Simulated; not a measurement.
# The (100) face of WSi2 (18-atom slab): surface electronic structure, part 2 of 4

Aim: the bands that angle-resolved photoemission would see on the (100) face of WSi2 (18-atom slab), and the vacuum level. Spin–orbit coupling is left out of the bands unless a step names it.

DFT, PBE, plane-wave PAW, scalar-relativistic; PAW set soft_1.

So far, work function, upper face (eV): step 3 (relaxing the atoms) 4.91.

### Step 4. Bands by layer

This is the main run. States are solved along the surface zone's path and weighed by where they lie along the normal, since photoemission sees the top layers.

Input file input.yaml:

```yaml
crystal:
  lattice:
    - [3.2138, 0.0, 0.0]
    - [0.0, 7.8299, 0.0]
    - [0.0, 0.0, 24.0345]
  atoms:
    - { symbol: Si, position: [1.0, 0.6732707131, 0.6675786512] }
    - { symbol: Si, position: [1.0, 0.3267292869, 0.6675786512] }
    - { symbol: W, position: [1.0, 1.0, 0.6622990015] }
    - { symbol: Si, position: [0.5, 0.8308731317, 0.6024774743] }
    - { symbol: Si, position: [0.5, 0.1691268683, 0.6024774743] }
    - { symbol: W, position: [0.5, 0.5, 0.5998662216] }
    - { symbol: Si, position: [1.0, 0.6653, 0.533429029] }
    - { symbol: Si, position: [1.0, 0.3347, 0.533429029] }
    - { symbol: W, position: [1.0, 1.0, 0.533429029] }
    - { symbol: Si, position: [0.5, 0.8347, 0.466570971] }
    - { symbol: Si, position: [0.5, 0.1653, 0.466570971] }
    - { symbol: W, position: [0.5, 0.5, 0.466570971] }
    - { symbol: W, position: [1.0, 1.0, 0.4001337784] }
    - { symbol: Si, position: [1.0, 0.6691268683, 0.3975225257] }
    - { symbol: Si, position: [1.0, 0.3308731317, 0.3975225257] }
    - { symbol: Si, position: [0.5, 0.8267292869, 0.3324213488] }
    - { symbol: Si, position: [0.5, 0.1732707131, 0.3324213488] }
    - { symbol: W, position: [0.5, 0.5, 0.3377009985] }
kpoints:
  mp_grid: { grid: [12, 6, 1] }
scf:
  occupations: { method: fermi_dirac, width: 0.05 }
  n_extra_bands: 16
hamiltonian:
  xc: pbe
  pseudopotentials: { kind: paw, paw: { folder: soft_1 } }
output:
  forces: true
  write_potential: true
  volumetric_format: []
  dos:
    projected:
      site_lists:
        layer_1: [1, 0, 2]
        layer_2: [4, 3, 5]
        layer_3: [8, 7, 6]
        middle: [9, 10, 11]
        other_layers: [12, 13, 14, 15, 16, 17]
    de: 0.05
    e_range: [-30, 12]
    method: { smearing: { sigma: 0.15, scheme: gaussian } }
  eigenstates:
    kpoints:
      - [0.5, 0.0, 0.0]
      - [0.45833333, 0.0, 0.0]
      - [0.41666667, 0.0, 0.0]
      - [0.375, 0.0, 0.0]
      - [0.33333333, 0.0, 0.0]
      - [0.29166667, 0.0, 0.0]
      # [... 28 more points ...]
      - [0.5, 0.16666667, 0.0]
      - [0.5, 0.08333333, 0.0]
    e_range: [-8.0, 4.0]
    unfold:
      supercell_matrix: [[1, 0, 0], [0, 1, 0], [0, 0, 1]]
      layers:
        axis: 3
        edges: [0.165993, 0.433352, 0.433452, 0.567852, 0.567952, 0.834005]
```

The run is started by

```console
dft run input.yaml --threads 4 --pin off --max-ram 14336MiB --backend cpu --events-out ev --progress --plain --runs-dir out
```

Numbers of over 12 decimals in the logs are rounded to 6 here.

What it wrote:

```text
[...]
Crystal: 18 atoms, lattice volume = 604.798 Å³
Basis set: ecut = 420 eV, 11853 PW (Γ), exchange–correlation on 48×108×324 points (8 copies of the dense FFT grid, shifted against one another)
Bands: 82, of which v1, the nominal top of the filled ones, is band 66 counted from 1 (65 counted from 0)
Symmetry: 8 space group operations
[...]
k-points: 28 of 72
[...]
SCF iter   1: F=—  HF=-69947.765774 eV  |F-HF|=—  |Δ(HF+E_count)|=         —  Δρ=3.29e-2  dr2=3.29e1  ethr=3.10e-3  ⟨swp⟩=10.4  Hψ=13438  notcnv=0  defer=37
[...]
SCF iter  11: F=-69942.960453 eV  HF=-69942.960453 eV  |F-HF|=1.04e-7  |Δ(HF+E_count)|=   4.12e-7  Δρ=1.87e-6  dr2=1.61e-8  ethr=7.58e-11  ⟨swp⟩=27.9  Hψ=23036  notcnv=0
SCF 1 converged in 11 iterations: F = -69942.960453 eV  dr2 = 1.61e-8
[...]
WARN: The input density's exchange-correlation potential varies sharply where the density is thin. Do not read a vacuum level from v_tot or v_xc, or from such a field of the output density. On a cell that repeats whose density bears no net charge and no dipole along the vacuum's axis use v_es (v_loc + v_h of the components); under efield.dipole_correction with no amplitude use v_es + v_field, which holds any external [...]
SCF converged after 11 iterations
Free energy (F): -69942.960453 eV
[...]
Internal energy: -69942.879943 eV  (E = F + TS)
E sigma→0 (E₀):  -69942.920198 eV
Entropy (-TS):   -0.080510 eV (-4.473 meV/atom)
Fermi energy:    3.637943 eV
[...]
--- Forces (eV/Å), atoms counted from 1 ---
  atom   1  Si    -0.00000000    -0.01163346    -0.00326987
  atom   2  Si    -0.00000000     0.01163346    -0.00326987
  atom   3  W      0.00000000     0.00000000    -0.02798872
  atom   4  Si     0.00000000    -0.00598887    -0.00381983
  atom   5  Si     0.00000000     0.00598887    -0.00381983
  atom   6  W      0.00000000     0.00000000     0.01134086
  atom   7  Si     0.00000000     0.24062392     0.15406522
  atom   8  Si     0.00000000    -0.24062392     0.15406522
  atom   9  W      0.00000000     0.00000000    -0.13829627
  atom  10  Si     0.00000000    -0.24062392    -0.15406522
  atom  11  Si     0.00000000     0.24062392    -0.15406522
  atom  12  W      0.00000000     0.00000000     0.13829627
  atom  13  W      0.00000000     0.00000000    -0.01134086
  atom  14  Si     0.00000000     0.00598887     0.00381983
  atom  15  Si     0.00000000    -0.00598887     0.00381983
  atom  16  Si    -0.00000000     0.01163346     0.00326987
  atom  17  Si    -0.00000000    -0.01163346     0.00326987
  atom  18  W      0.00000000     0.00000000     0.02798872
  max |Σ_I F_I| component: 6.94e-18 eV/Å
--- Band table (eV; the first three rows and the last of 28) ---
  k-point 0: bands = [... 62 lower, 3.1946, 3.6790, 3.8914, 3.9787, 3.9814, 4.0851, 4.5728, 4.6181, ... 12 higher]
  k-point 1: bands = [... 62 lower, 3.2011, 3.4257, 3.8465, 3.9113, 4.2121, 4.3237, 4.5853, 4.6420, ... 12 higher]
  k-point 2: bands = [... 62 lower, 3.2515, 3.4122, 3.5917, 3.8593, 4.4258, 4.5771, 4.6505, 4.6726, ... 12 higher]
  k-point 27: bands = [... 62 lower, 3.1455, 3.1455, 3.8934, 3.8934, 3.9559, 3.9559, 4.1448, 4.1448, ... 12 higher]
```

Run time: 2 min. Hardware: 4 threads of Intel Xeon at 2.50GHz (Skylake/Cascade Lake), shared host; peak memory 2.4 GiB; 7.6 min of CPU time.

Numbers from this step:

| Quantity | Value |
| --- | --- |
| free energy | -69942.9605 eV |
| energy at zero smearing | -69942.9202 eV |
| smearing term TS | 0.08051 eV |
| Fermi energy | 3.638 eV |
| zero of energy | Fermi level |
| share of occupied states in no projected shell | 0.018 of the occupied states in the window |
| DOS at the Fermi level | 9.462 states/eV/cell |
| work function, upper face | 4.908 eV |
| work function, lower face | 4.908 eV |

A(k,E), total over k along the path and E. Zero: Fermi level.

Ten even steps from '0' (0.1 eV⁻¹) to '9' (14.8 eV⁻¹), each cell a mean:
```
7554444331001123235433234323432245687
2233443212222222322334312575322333322
3444322232112222110000243101222212433
0001211112332322222244432222100022000
0000022111222234555410002210122320000
1100000123345432110022100024466422211
1123434345422222333220122212210232101
3444334643444434321234442320222222443
2112343225654333344443333232001011222
4542334453334454555444676677765555444
4446777434567778999999877755778765544
6666531443553333333355353454222353456
5431024435211112222221314420111125455
2232121032222231123334343255322213322
2212421211111101100000221002221220012
0113222121111122220002334200246332210
2221033532111100014443122343333332222
2134424222211111110000000123222232222
2312131111122211000000000000000002222
3210211001111121100000000000001122223
0022000011000000111122223332211100000
2011000000000111021112223332200000012
```
Columns: k along the path (Å⁻¹) from 0 to 2.76 (not evenly spaced); rows upwards: E (eV) from -7.7 to 3.07.

A(k,E), top over k along the path and E. Zero: Fermi level.

Ten even steps from '_' (0.02 eV⁻¹) to '@' (4.80 eV⁻¹), each cell a mean:
```
##++++==----==--::______......--::::==----::::------::--==::..::--++++%%##
::::--==++++==::....::::::::....::::..::::==--::::++%%++--::------====::::
====++==--::----==--::::::::::::..__________::++==::__..::----::..::======
______::--........::====--==----::------++**++==--::::::________::--______
__________::::....::::------==++**++**++..____..----..__..::::==--________
::..________..::----==++**++==....______::::..____..--****%%@@++------::::
..::--==++======++++==::..::::::------::::__::----::::----....::----......
==++++==--==++**++====++++++==++==::..--==++++++--==--__::::::::::--==++==
--::::====++==----**##**++========******++====--==------____........::----
++**++------====**------==++++++******++++++**####**%%@@%%##++******++++++
==--==++++****==--====++******##%%%%%%%%%%%%%%######++++****##**++++++====
==++++**++::..--==--**++----------------++++--++::--====::::::==++========
++==--..__::====--++::........::::::::::....--..====..__........::==--++++
::..::::..::....==::::....::--::..::----::----==----++++--::::--..::--::::
::::..::==::..::__......::..__....__________......____::::--..::::____..::
__....==------::::..........::::::::______::----==--____::==**==--::::..__
----::....====++--::........______..====--::..::::--++==----::--==----::--
::::----==::::..::::::..............______________....--::......::::----::
::::..::..::....____..::..::....__________________________________......::
::::..__......____................__________________________....::::::::::
____....________....____________........::::--::====----::......__________
::......__________________......__::......::::::----------____________::::
```
Columns: k along the path (Å⁻¹) from 0 to 2.76 (not evenly spaced); rows upwards: E (eV) from -7.7 to 3.07.

A(k,E), middle over k along the path and E. Zero: Fermi level.

Values in eV⁻¹, 12 rows by 16 columns, each cell a mean:
```
2.0 2.1 2.2 1.6 1.0 1.5 1.8 2.2 2.6 2.3 1.7 2.4 2.0 1.6 2.4 2.5
0.9 1.3 0.9 0.7 0.8 0.8 0.8 0.6 0.5 1.1 1.6 0.7 0.6 0.6 1.1 0.8
0.0 0.1 0.4 0.5 0.7 0.9 1.3 1.3 1.2 0.4 0.6 0.9 1.1 1.0 0.2 0.1
0.5 0.7 1.0 1.4 1.9 1.8 1.4 1.3 1.2 0.9 0.5 0.5 0.4 0.6 0.6 0.5
0.9 0.9 1.2 1.6 1.6 1.4 1.1 0.8 0.8 1.3 0.9 0.9 0.9 0.9 1.1 1.0
1.9 2.7 3.2 2.3 2.5 3.4 3.7 4.4 4.2 3.9 3.6 3.3 4.0 3.7 2.8 1.8
3.5 2.4 1.8 2.6 2.3 1.6 1.7 1.4 1.3 1.5 2.2 2.1 1.0 1.2 2.2 3.6
1.2 1.3 1.1 0.8 1.2 1.1 1.1 0.9 1.3 1.8 1.3 1.9 1.2 0.7 1.3 1.1
0.8 1.1 0.9 1.4 0.5 0.4 0.7 0.8 1.2 1.6 2.1 0.9 1.8 2.2 1.0 0.8
1.2 1.6 2.0 1.2 0.9 0.7 0.5 0.7 0.4 0.1 0.5 1.6 1.7 1.5 1.7 1.1
1.5 0.7 1.1 0.6 0.8 1.1 0.9 0.1 0.0 0.0 0.1 0.1 0.4 0.8 1.3 1.9
0.5 1.0 0.1 0.3 0.4 0.4 0.4 0.6 0.4 0.8 1.4 1.7 0.6 0.1 0.1 0.3
```
Columns: k along the path (Å⁻¹) from 0 to 2.76 (not evenly spaced); rows upwards: E (eV) from -7.7 to 3.07.

Peaks of A(k,E) at the labelled points: for each region the eleven nearest the zero at most, each over 6 % of that point's highest, and the highest may be left out; weight and spread sum the levels within three half widths or 0.3 eV, so near peaks share levels. Peaks of the spectral function, the first 40 of 132 rows:

```tsv
point	weight on	E (eV)	A (1/eV)	weight near the peak	rms spread of levels (eV)
X	total	-2.62	15.02	6	0.183
X	total	-2.48	15.4	6	0.139
X	total	-2.28	14.27	4	0.099
X	total	-1.92	13.28	2	0
X	total	-1.4	23.4	4	0.015
X	total	-0.84	13.27	2	0
X	total	-0.52	12.99	2	0
X	total	0.2	12.78	2	0
X	total	2.08	18	4	0.033
X	total	2.12	17.94	4	0.033
X	total	2.84	24.78	6	0.108
X	top	-2.92	6.105	1.281	0.035
X	top	-2.62	4.878	1.701	0.175
X	top	-2.48	2.689	1.591	0.154
X	top	-2.28	4.357	0.903	0.092
X	top	-1.92	4.733	0.716	0
X	top	-1.4	9.837	1.665	0.015
X	top	-0.84	5.888	0.895	0
X	top	-0.52	4.409	0.672	0
X	top	0.2	5.994	0.941	0
X	top	2.12	7.425	1.589	0.033
X	top	2.86	8.549	2.021	0.105
X	middle	-2.98	7.093	1.42	0.035
X	middle	-2.62	5.188	2.569	0.17
X	middle	-2.48	9.945	2.788	0.12
X	middle	-2.28	5.486	2.174	0.094
X	middle	-1.92	3.763	0.56	0
X	middle	-1.38	4.192	0.659	0.009
X	middle	-0.84	1.476	0.207	0
X	middle	-0.52	4.12	0.648	0
X	middle	0.2	0.79	0.117	0
X	middle	2.06	4.261	0.809	0.03
X	middle	2.84	7.915	1.941	0.114
Γ	total	-1.42	8.735	5	0.185
Γ	total	-1.18	9.942	4	0.174
Γ	total	-1.14	9.919	4	0.174
Γ	total	-0.92	7.567	3	0.111
Γ	total	-0.54	18.1	4	0.051
Γ	total	0.04	7.507	2	0.106
Γ	total	0.34	15.9	5	0.137
```

The DOS has structure finer than the step of the table below, so its rows give means over 1 eV, whole bins alone (the curve runs from -15.1 to 2.83 eV). Peaks (eV: height): total -2.2: 21.3, -0.5: 12.5, 1.3: 8.83, 2.1: 10.7; W 5d -2.2: 12.3, -0.5: 7.63; Si 3p -4.8: 4.86, -2.1: 7.48, 1.2: 2.97, 2.1: 3.48; Si 3s -11.1: 1.41, -9.2: 2.42, -8.2: 3.31, 2.0: 1.17; W 6s -12.0: 0.530, -3.4: 0.671, -0.5: 0.521, 2.1: 0.522.

* holds the states left over by the projection beside any projected weight of its own. Table of DOS by E, zero at the Fermi level; means over each step; values in states/eV/cell:

```tsv
E (eV)	total	W 5d	Si 3p	Si 3s	W 6s	W 6p*
-14	2.8e-4	0	1.4e-5	1.5e-4	1.1e-4	7.2e-7
-13	0.683	0.00462	0.0728	0.365	0.233	0.00369
-12	1.71	0.0347	0.341	0.902	0.408	0.0224
-11	2.50	0.121	0.664	1.32	0.341	0.0487
-10	3.65	0.339	1.05	1.86	0.341	0.0670
-9	4.33	0.732	1.21	2.10	0.219	0.0734
-8	5.46	1.06	1.63	2.50	0.195	0.0802
-7	3.85	0.926	1.34	1.39	0.152	0.0454
-6	4.37	1.09	2.21	0.697	0.322	0.0573
-5	7.17	1.84	4.00	0.788	0.412	0.127
-4	6.32	2.20	2.74	0.868	0.353	0.156
-3	10.4	4.94	3.78	0.971	0.441	0.304
-2	17.9	9.81	6.50	0.841	0.189	0.546
-1	10.8	5.67	4.07	0.484	0.176	0.370
0	8.38	5.27	2.15	0.349	0.231	0.385
1	6.24	3.23	1.96	0.542	0.243	0.277
2	8.56	4.07	2.68	0.946	0.378	0.480
```

This run's widths, added to any smearing of the DOS itself: Gaussian 0.2 eV, Lorentzian 0.05 eV plus 0.03 an eV of depth. The intensity by binding energy, zero at the Fermi level; values in % of the maximum within 13 eV:

```tsv
binding energy (eV)	21.2 eV	40.8 eV	1486.7 eV	5950 eV
-1.0	0.671	0.703	0.696	0.698
-0.5	1.31	1.37	1.33	1.33
0.0	26.1	27.4	25.7	25.9
0.5	65.8	69.6	64.5	65.3
1.0	44.6	47.1	44.4	44.1
1.5	77.7	81.4	77.7	77.0
2.0	95.2	96.1	95.0	94.7
2.5	69.5	69.6	71.2	71.5
3.0	42.7	43.2	45.1	45.6
3.5	32.6	33.3	35.5	36.2
4.0	19.4	20.5	22.2	22.3
4.5	19.7	21.5	23.0	22.8
5.0	17.8	19.7	21.1	20.9
5.5	14.2	15.7	17.3	17.3
6.0	10.5	11.5	13.4	13.5
6.5	9.78	11.1	13.7	13.7
7.0	9.10	10.6	13.6	13.4
7.5	9.60	11.4	15.2	14.9
8.0	10.6	13.2	18.5	18.2
8.5	8.55	10.7	15.8	15.7
9.0	7.31	8.99	13.9	13.8
9.5	5.52	7.23	12.0	12.1
10.0	3.82	5.49	9.77	10.0
10.5	2.68	4.27	8.22	8.55
11.0	1.45	2.91	6.08	6.50
11.5	-	2.34	5.42	6.10
12.0	-	1.66	4.22	4.98
12.5	-	0.996	2.73	3.34
13.0	-	0.664	1.93	2.45
13.5	-	0.298	0.724	0.882
14.0	-	0.180	0.355	0.405
14.5	-	0.137	0.245	0.271
15.0	-	0.112	0.188	0.205
```

Maxima picked by a test of local sharpness, so broad peaks and shoulders can be missing; peaks within 0.45 eV of a curve's cut are left out. Valence peaks, by row:

```tsv
photon energy (eV)	binding energy (eV)	height (% of the maximum within 13 eV)	main shell	its share (%)
21.2	8.05	10.7	W 5d	90.07
21.2	4.7	20.14	W 5d	93.45
21.2	2.15	100	W 5d	97.84
21.2	0.45	66.72	W 5d	98.23
40.8	8.1	13.36	W 5d	69.04
40.8	6.6	11.21	W 5d	77.32
40.8	4.7	22.15	W 5d	82.01
40.8	2.1	100	W 5d	94.14
40.8	0.45	70.57	W 5d	95.36
1487	8.1	18.91	W 5d	48.32
1487	6.65	13.98	W 5d	61.31
1487	4.7	23.54	W 5d	75.99
1487	2.15	100	W 5d	92.98
1487	0.45	65.35	W 5d	93.77
5950	8.1	18.56	W 5d	50.16
5950	6.65	13.96	W 5d	62.6
5950	4.7	23.28	W 5d	78.21
5950	2.15	100	W 5d	94.65
5950	0.45	66.33	W 5d	93.53
```

The planar mean, electrostatic potential oscillates, so the rows of the table below give means over windows of 1.63 Å about each position, cut where the curve ends. Its maxima inside the range that stand out by 2 % of the span (Å: eV): 8.8: -8.11, 10.4: -6.77, 12.0: -7.20, 13.6: -6.77, 15.3: -8.11. Its minima: 8.2: -11.0, 9.6: -11.2, 11.3: -11.2, 12.8: -11.2, 14.4: -11.2, 15.9: -11.0.

From the Fermi level. Planar mean, electrostatic potential against z; means over each step:

```tsv
z (Å)	planar mean, electrostatic potential (eV)
0.81	4.91
2.44	4.91
4.07	4.90
5.71	4.63
7.33	-3.79
8.96	-10.1
10.59	-9.54
12.22	-9.76
13.85	-9.53
15.48	-9.91
17.11	-0.0686
18.75	4.81
20.38	4.91
22.00	4.91
23.64	4.91
```

Shapes are the site's partial DOS without matrix elements, which overweights lines from ligand s bands. Table of intensity by emission energy less the core level's binding energy, zero at the Fermi level; read off at these points; values in % of the unpolarised maximum:

```tsv
emission energy less the core level's binding energy (eV)	Si K-beta	Si K-beta, E along x	Si K-beta, E along y	Si K-beta, E along z	Si L2,3	W L-beta5
-15.00	0.836	0.831	0.857	0.819	1.13	6.64
-14.50	1.03	1.02	1.04	1.02	1.62	7.32
-14.00	1.34	1.33	1.33	1.36	2.93	8.12
-13.50	1.96	1.95	1.89	2.04	7.44	9.06
-13.00	3.10	3.13	2.95	3.21	16.4	10.2
-12.50	4.86	4.99	4.59	5.00	25.9	11.5
-12.00	7.23	7.48	6.76	7.45	37.2	13.0
-11.50	9.86	10.5	9.27	9.81	47.2	14.8
-11.00	12.5	13.7	11.5	12.3	54.6	16.8
-10.50	15.4	16.9	13.7	15.7	65.2	19.1
-10.00	18.2	19.7	16.9	18.1	74.6	21.7
-9.50	20.5	21.6	21.4	18.6	81.9	24.6
-9.00	22.7	22.2	27.0	18.8	87.4	27.6
-8.50	25.5	23.0	32.9	20.6	96.2	30.8
-8.00	27.5	23.6	36.2	22.7	97.6	34.3
-7.50	27.5	23.2	36.3	22.9	77.9	38.0
-7.00	28.6	24.9	38.2	22.7	60.2	42.0
-6.50	33.4	30.2	44.0	26.1	46.1	46.6
-6.00	42.1	39.6	50.6	36.1	33.6	51.8
-5.50	53.7	53.9	56.8	50.4	31.4	57.7
-5.00	61.9	62.4	63.7	59.8	34.1	64.4
-4.50	60.8	61.0	62.3	59.2	36.7	71.7
-4.00	56.3	58.6	56.3	54.0	36.8	79.4
-3.50	59.3	62.5	58.6	56.7	38.5	87.1
-3.00	69.9	72.0	69.7	67.9	40.6	93.8
-2.50	86.8	84.7	87.5	88.1	40.9	98.4
-2.00	99.5	93.0	98.7	107	35.7	100.0
-1.88	99.9	92.9	98.4	108	34.3	99.8
-1.78	99.3	91.8	97.1	109	33.1	99.5
-1.50	92.7	84.9	89.2	104	29.0	97.9
-1.00	71.5	62.2	65.0	87.1	21.2	92.3
-0.50	50.8	40.2	41.0	70.6	17.3	83.9
0.00	28.8	22.4	21.3	41.4	8.91	73.8
0.50	11.9	9.65	9.13	16.3	1.76	63.3
1.00	5.56	4.74	4.71	7.04	0.464	53.3
```

Sums over each group's atoms; left-over states aren't shared out by site. Site centres, by row:

```tsv
group	element	shell	occupied states	centre of occupied part (eV)	centre up to the window's top (eV)
layer 1	Si	3s	2.864	-6.641	-5.7
layer 1	Si	3p	5.03	-3.242	-1.955
layer 1	W	6s	0.7202	-5.371	-3.352
layer 1	W	5d	5.18	-2.411	-1.177
layer 2	Si	3s	2.343	-8.04	-6.776
layer 2	Si	3p	5.216	-4.603	-3.903
layer 2	W	6s	0.6284	-7.665	-6.821
layer 2	W	5d	5.375	-3.066	-2.025
layer 3	W	6s	0.6271	-7.65	-6.554
layer 3	W	5d	5.351	-3.148	-1.985
layer 3	Si	3s	2.428	-7.868	-6.64
layer 3	Si	3p	5.211	-4.627	-3.732
middle	Si	3s	2.428	-7.868	-6.64
middle	Si	3p	5.211	-4.627	-3.732
middle	W	6s	0.6271	-7.65	-6.554
middle	W	5d	5.351	-3.148	-1.985
other layers	W	6s	1.349	-6.44	-4.763
other layers	W	5d	10.55	-2.745	-1.575
other layers	Si	3s	5.207	-7.271	-6.187
other layers	Si	3p	10.25	-3.935	-2.854
```

Window up to 2.8 eV. Shell moments, by row:

```tsv
element	shell	occupied states an atom	centre of occupied part (eV)	rms width of occupied part (eV)	centre up to the window's top (eV)	rms width up to the window's top (eV)
Si	3s	1.272	-7.461	3.185	-6.332	4.265
Si	3p	2.576	-4.168	2.909	-3.136	3.467
W	6s	0.6586	-6.824	3.863	-5.289	4.822
W	6p*	0.3514	-3.39	2.952	-1.522	3.446
W	5d	5.302	-2.88	2.308	-1.707	2.815
```

Shapes are the site's partial DOS without matrix elements, which overweights lines from ligand s bands. Emission peaks, by row:

```tsv
line	energy (eV)	height (%)
Si K-beta	-4.8	62.73
Si K-beta	-1.9	100
Si K-beta, E along x	-4.85	62.79
Si K-beta, E along x	-1.95	93.17
Si K-beta, E along y	-4.8	64.63
Si K-beta, E along y	-1.95	98.84
Si K-beta, E along z	-4.8	60.84
Si K-beta, E along z	-1.8	108.8
Si L2,3	-8.2	100
Si L2,3	-2.7	41.48
W L-beta5	-2.05	100
```

[end of part 2 of 4]

[Logs are printed without paths, hosts, clocks, repeated set-up lines and the standing remarks that a program may print on its own settings, such as how far it seeks lower states.]

[Hosts, paths, dates, database ids (printed as entryN), source tags and the programs' standing remarks are cut or masked in the printed files.]

[Maps of the electrostatic potential energy from the program leave out the sawtooth potential of an applied field or a dipole correction, so their vacuum need not be flat; work functions include it.]
